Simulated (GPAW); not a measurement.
Two runs on ZnCu2SnS4 (I-4).

```xyz
8
Lattice="-2.7171 2.7171 5.4248 2.7171 -2.7171 5.4248 2.7171 2.7171 -5.4248" Properties=species:S:1:pos:R:3 pbc="T T T"
Zn    2.7171    0.0000    2.7124
Cu    0.0000    0.0000    0.0000
Cu    0.0000    2.7171    2.7124
Sn    0.0000    0.0000    5.4248
S     4.1093    1.3227    1.3910
S     1.3227    1.3249   -1.3910
S    -1.3922    1.3944    6.8158
S     1.3944    1.3922    4.0338
```

The cell and positions come from the Crystallography Open Database and are kept as given unless a step says otherwise.

The first (GPAW, G0W0 on PBE, PAW, 4×4×4 mesh, 120 bands, screening to 48 eV, Godby-Needs plasmon pole) moved the gap on the mesh from 0.30 eV to 1.48 eV.

What gap does the second give (GPAW, one-shot HSE06 on PBE, PAW, 4×4×4 mesh, static)?

1.87 eV, that is +0.39 eV from the first. A hybrid holds a fixed share of exchange, and no screening is computed.

Wall times in the study that this comes from, which may hold more runs than are used here (GPAW, ZnCu2SnS4, 8 atoms, cutoff 600 eV), all on 8 MPI ranks of Arm Neoverse V1, shared host:

| run | level | k-mesh | bands | screening cutoff | frequencies | wall time |
| --- | --- | --- | --- | --- | --- | --- |
| SCF | PBE | 6×6×6 | – | – | – | 2.1 min |
| states at fixed density | PBE | 4×4×4 | 746 | – | – | 9.4 min |
| G0W0 | PBE | 4×4×4 | 120 | 48 eV | plasmon pole | 7 min |
| hybrid levels | HSE06 on PBE | 4×4×4 | – | – | – | 18 s |

Each time is that of one step. Some steps read the files of earlier runs, which need not all be listed here.

[Paths, hosts, dates, memory and timing lines, banners, echoed tables and standing remarks are left out of the program output.]

[Logs are printed without paths, hosts, clocks, repeated set-up lines and the standing remarks that a program may print on its own settings, such as how far it seeks lower states.]

[Runs of the session that timed out or met a known fault of the program may be left out.]

[Hosts, paths, dates, database ids (printed as entryN), source tags and the programs' standing remarks are cut or masked in the printed files.]
